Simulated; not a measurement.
## BN: what the settings do to the optical spectrum

Settings are changed, step by step, from a base run on BN. The cell comes from an older database entry, whose edges can differ from later determinations, mostly by under a per cent.

Calculated with an electronic-structure code; DFT, PBE, plane-wave PAW, default files, scalar-relativistic, independent-particle optical response without local fields.

Most raw output is cut from this account.

The database entry behind the starting cell has ideal inner coordinates that were not refined, so it need not match the best structure at ambient conditions.

## 1. The structure

The structure is hexagonal, space group P6_3mc (No. 186). Conventional cell: a = 2.536 Å, b = 2.536 Å, c = 4.199 Å, α = 90.00°, β = 90.00°, γ = 120.00°. Nearest to N lie 4 B at 1.56 to 1.57 Å. B has 4 N at 1.56 to 1.57 Å nearest. Farther neighbours and most contacts between anions are not listed.

## 2. Spectrum

The spectrum is a sum over vertical transitions between filled and empty bands at the fixed density, so many empty bands are needed.

input.yaml reads:

```yaml
crystal:
  lattice:
    - [2.536, 0.0, 0.0]
    - [-1.268, 2.196240424, 0.0]
    - [0.0, 0.0, 4.199]
  atoms:
    - { symbol: "N", position: [0.3333333333, 0.6666666667, 0.875] }
    - { symbol: "N", position: [0.6666666667, 0.3333333333, 0.375] }
    - { symbol: B, position: [0.3333333333, 0.6666666667, 0.5] }
    - { symbol: B, position: [0.6666666667, 0.3333333333, 0.0] }
kpoints:
  mp_grid: { grid: [10, 10, 5] }
scf:
  occupations: { method: fixed }
hamiltonian:
  xc: pbe
  pseudopotentials: { kind: paw }
output:
  optics:
    e_range: [0, 22]
    de: 0.05
    sigma: 0.15
    nscf_kmesh: { grid: [15, 15, 8] }
    bands: { spectra_wanted_up_to: 22 }
```

On the command line:

```bash
$ dft run input.yaml --threads 4 --pin off --max-ram 8192MiB --backend cpu --events-out ev --progress --plain --runs-dir out
```

The job ended after 11 s (4 threads of Arm Neoverse V2, shared host; peak memory 0.66 GiB).

Numbers from this step:

```
electronic dielectric constant ε∞, mean over x, y and z (by symmetry where fewer were run) : 4.708
absorption onset, first axis (α over 10⁴ cm⁻¹, or the direct gap if that lies higher)      : 8.477 eV
main peak of Im epsilon, first axis                                                        : 10.80 eV
least direct gap on the mesh                                                               : 8.363 eV
bands summed                                                                               : 25
spectra valid up to                                                                        : 31.46 eV
program's estimate of the k-sum error in Im epsilon                                        : 0.11 %
electrons in the f-sum                                                                     : 13.00
```

The Im ε has structure finer than the step of the table below, so its rows give means over 1 eV, whole bins alone (the curve runs from 0 to 22 eV). Peaks (eV: height): E ∥ x or y 10.8: 18.0; E ∥ z 10.7: 15.4, 13.6: 9.93.

Table of Im ε by photon energy; means over each step:

| photon energy (eV) | E ∥ x or y | E ∥ z |
| --- | --- | --- |
| 7 | 0 | 0 |
| 8 | 0.00721 | 0.0313 |
| 9 | 0.690 | 2.73 |
| 10 | 5.14 | 10.3 |
| 11 | 14.8 | 13.6 |
| 12 | 12.3 | 8.61 |
| 13 | 8.14 | 8.40 |
| 14 | 8.07 | 8.19 |
| 15 | 5.83 | 5.17 |
| 16 | 3.91 | 3.75 |
| 17 | 2.96 | 2.49 |
| 18 | 2.12 | 1.67 |
| 19 | 1.79 | 1.44 |
| 20 | 1.42 | 1.57 |
| 21 | 1.21 | 1.43 |

## 3. Sum at the mesh points, 14×14×8

How good is the plain sum over mesh points?

input.yaml: that of step 2 with these lines changed.

```diff
@@ -22,3 +22,4 @@
     sigma: 0.15
-    nscf_kmesh: { grid: [15, 15, 8] }
+    nscf_kmesh: { grid: [14, 14, 8] }
+    kdotp_interpolation: "off"
     bands: { spectra_wanted_up_to: 22 }
```

Wall time 3.2 s (4 threads); peak memory 0.32 GiB.

Numbers from this step:

```
electronic dielectric constant ε∞, mean over x, y and z (by symmetry where fewer were run) : 4.707
least direct gap on the mesh                                                               : 8.369 eV
spectra valid up to                                                                        : 31.67 eV
```

The sum runs over mesh points 0.20 Å⁻¹ apart with no interpolation, so peaks are partly noise of the mesh and static values carry its error.

The Im ε, E ∥ x or y has structure finer than the step of the table below, so its rows give means over 1 eV, whole bins alone (the curve runs from 0 to 22 eV). Peaks (eV: height): base run 10.8: 18.0; sum at the mesh points, 14×14×8 10.7: 17.0, 11.3: 18.4, 12.3: 12.7.

The runs together, line E ∥ x or y. The Im ε, E ∥ x or y by photon energy; means over each step:

| photon energy (eV) | base run | sum at the mesh points, 14×14×8 |
| --- | --- | --- |
| 7 | 0 | 0 |
| 8 | 0.00721 | 0.00952 |
| 9 | 0.690 | 0.687 |
| 10 | 5.14 | 5.31 |
| 11 | 14.8 | 14.9 |
| 12 | 12.3 | 12.2 |
| 13 | 8.14 | 8.01 |
| 14 | 8.07 | 7.78 |
| 15 | 5.83 | 6.12 |
| 16 | 3.91 | 3.88 |
| 17 | 2.96 | 2.83 |
| 18 | 2.12 | 2.25 |
| 19 | 1.79 | 1.84 |
| 20 | 1.42 | 1.39 |
| 21 | 1.21 | 1.18 |

ε∞ stays at 4.71 and the least direct gap hardly moves (8.363 to 8.369 eV), in 30 % of the base run's time.

## 4. Norm-conserving files

Against step 2, at the same geometry, the potentials and the cutoff change.

Another family of potentials for the same physics.

This step: DFT, PBE, plane waves, norm-conserving files, scalar-relativistic, independent-particle optical response without local fields.

input.yaml: that of step 3 with these lines changed.

```diff
@@ -16,3 +16,3 @@
   xc: pbe
-  pseudopotentials: { kind: paw }
+  pseudopotentials: { kind: nc }
 output:
@@ -22,4 +22,3 @@
     sigma: 0.15
-    nscf_kmesh: { grid: [14, 14, 8] }
-    kdotp_interpolation: "off"
+    nscf_kmesh: { grid: [15, 15, 8] }
     bands: { spectra_wanted_up_to: 22 }
```

The cutoff isn't typed and follows the default for these files.

Run time: 22 s. Hardware: 4 threads; peak memory 0.87 GiB.

Read-outs, printed or worked out from the files:

| Property | Result |
| --- | --- |
| electronic dielectric constant ε∞, mean over x, y and z (by symmetry where fewer were run) | 4.688 |
| absorption onset, first axis (α over 10⁴ cm⁻¹, or the direct gap if that lies higher) | 8.479 eV |
| least direct gap on the mesh | 8.365 eV |
| spectra valid up to | 31.45 eV |
| program's estimate of the k-sum error in Im epsilon | 0.12 % |
| electrons in the f-sum | 12.88 |

The runs together, line E ∥ x or y. The Im ε, E ∥ x or y by photon energy; read off at these points:

| photon energy (eV) | base run | norm-conserving files |
| --- | --- | --- |
| 8.0 | 0 | 0 |
| 9.0 | 0.615 | 0.616 |
| 10.0 | 4.10 | 4.19 |
| 10.8 | 18.0 | 17.9 |
| 11.0 | 15.9 | 15.9 |
| 12.0 | 12.9 | 12.8 |
| 13.0 | 7.78 | 7.75 |
| 14.0 | 8.14 | 8.09 |
| 15.0 | 5.80 | 5.76 |
| 16.0 | 3.80 | 3.78 |
| 17.0 | 2.94 | 2.92 |
| 18.0 | 2.00 | 1.99 |
| 19.0 | 1.78 | 1.77 |
| 20.0 | 1.42 | 1.40 |
| 21.0 | 1.23 | 1.22 |
| 22.0 | 1.09 | 1.07 |

ε∞ goes from 4.71 to 4.69, the least direct gap hardly moves (8.363 to 8.365 eV), the onset stays at 8.48 eV and the main peak stays at 10.8 eV, at 2.1 times the base run's time.

## 5. The ladder

Times are for 4 threads of Arm Neoverse V2, shared host. Results by setting:

| no. | run | electronic dielectric constant ε∞, mean over x, y and z (by symmetry where fewer were run) | least direct gap on the mesh (eV) | time | memory (GiB) |
| --- | --- | --- | --- | --- | --- |
| 1 | spectrum | 4.708 | 8.363 | 11 s | 0.66 |
| 2 | sum at the mesh points, 14×14×8 (k not converged) | 4.707 | 8.369 | 3.2 s | 0.32 |
| 3 | norm-conserving files | 4.688 | 8.365 | 22 s | 0.87 |

## 6. Outcome

* electronic dielectric constant ε∞, mean over x, y and z (by symmetry where fewer were run) (independent particles): 4.71
* absorption onset, first axis (α over 10⁴ cm⁻¹, or the direct gap if that lies higher): 8.48 eV
* main peak of Im epsilon, first axis: 10.8 eV

In words: ε∞ changes by under 1 % in “norm-conserving files” and “sum at the mesh points, 14×14×8”. The absorption coefficient passes 10⁴ cm⁻¹ at 8.48 eV, in the ultraviolet, so the visible is passed. Excitons and phonon-assisted transitions are missing, and so are local fields; PBE gaps are as a rule too small, which pulls the onset down and ε∞ up. In the base run ε includes the program's bounded estimate of what the bands above those summed add.

[Logs are printed without paths, hosts, clocks, repeated set-up lines and the standing remarks that a program may print on its own settings, such as how far it seeks lower states.]

[Hosts, paths, dates, database ids (printed as entryN), source tags and the programs' standing remarks are cut or masked in the printed files.]
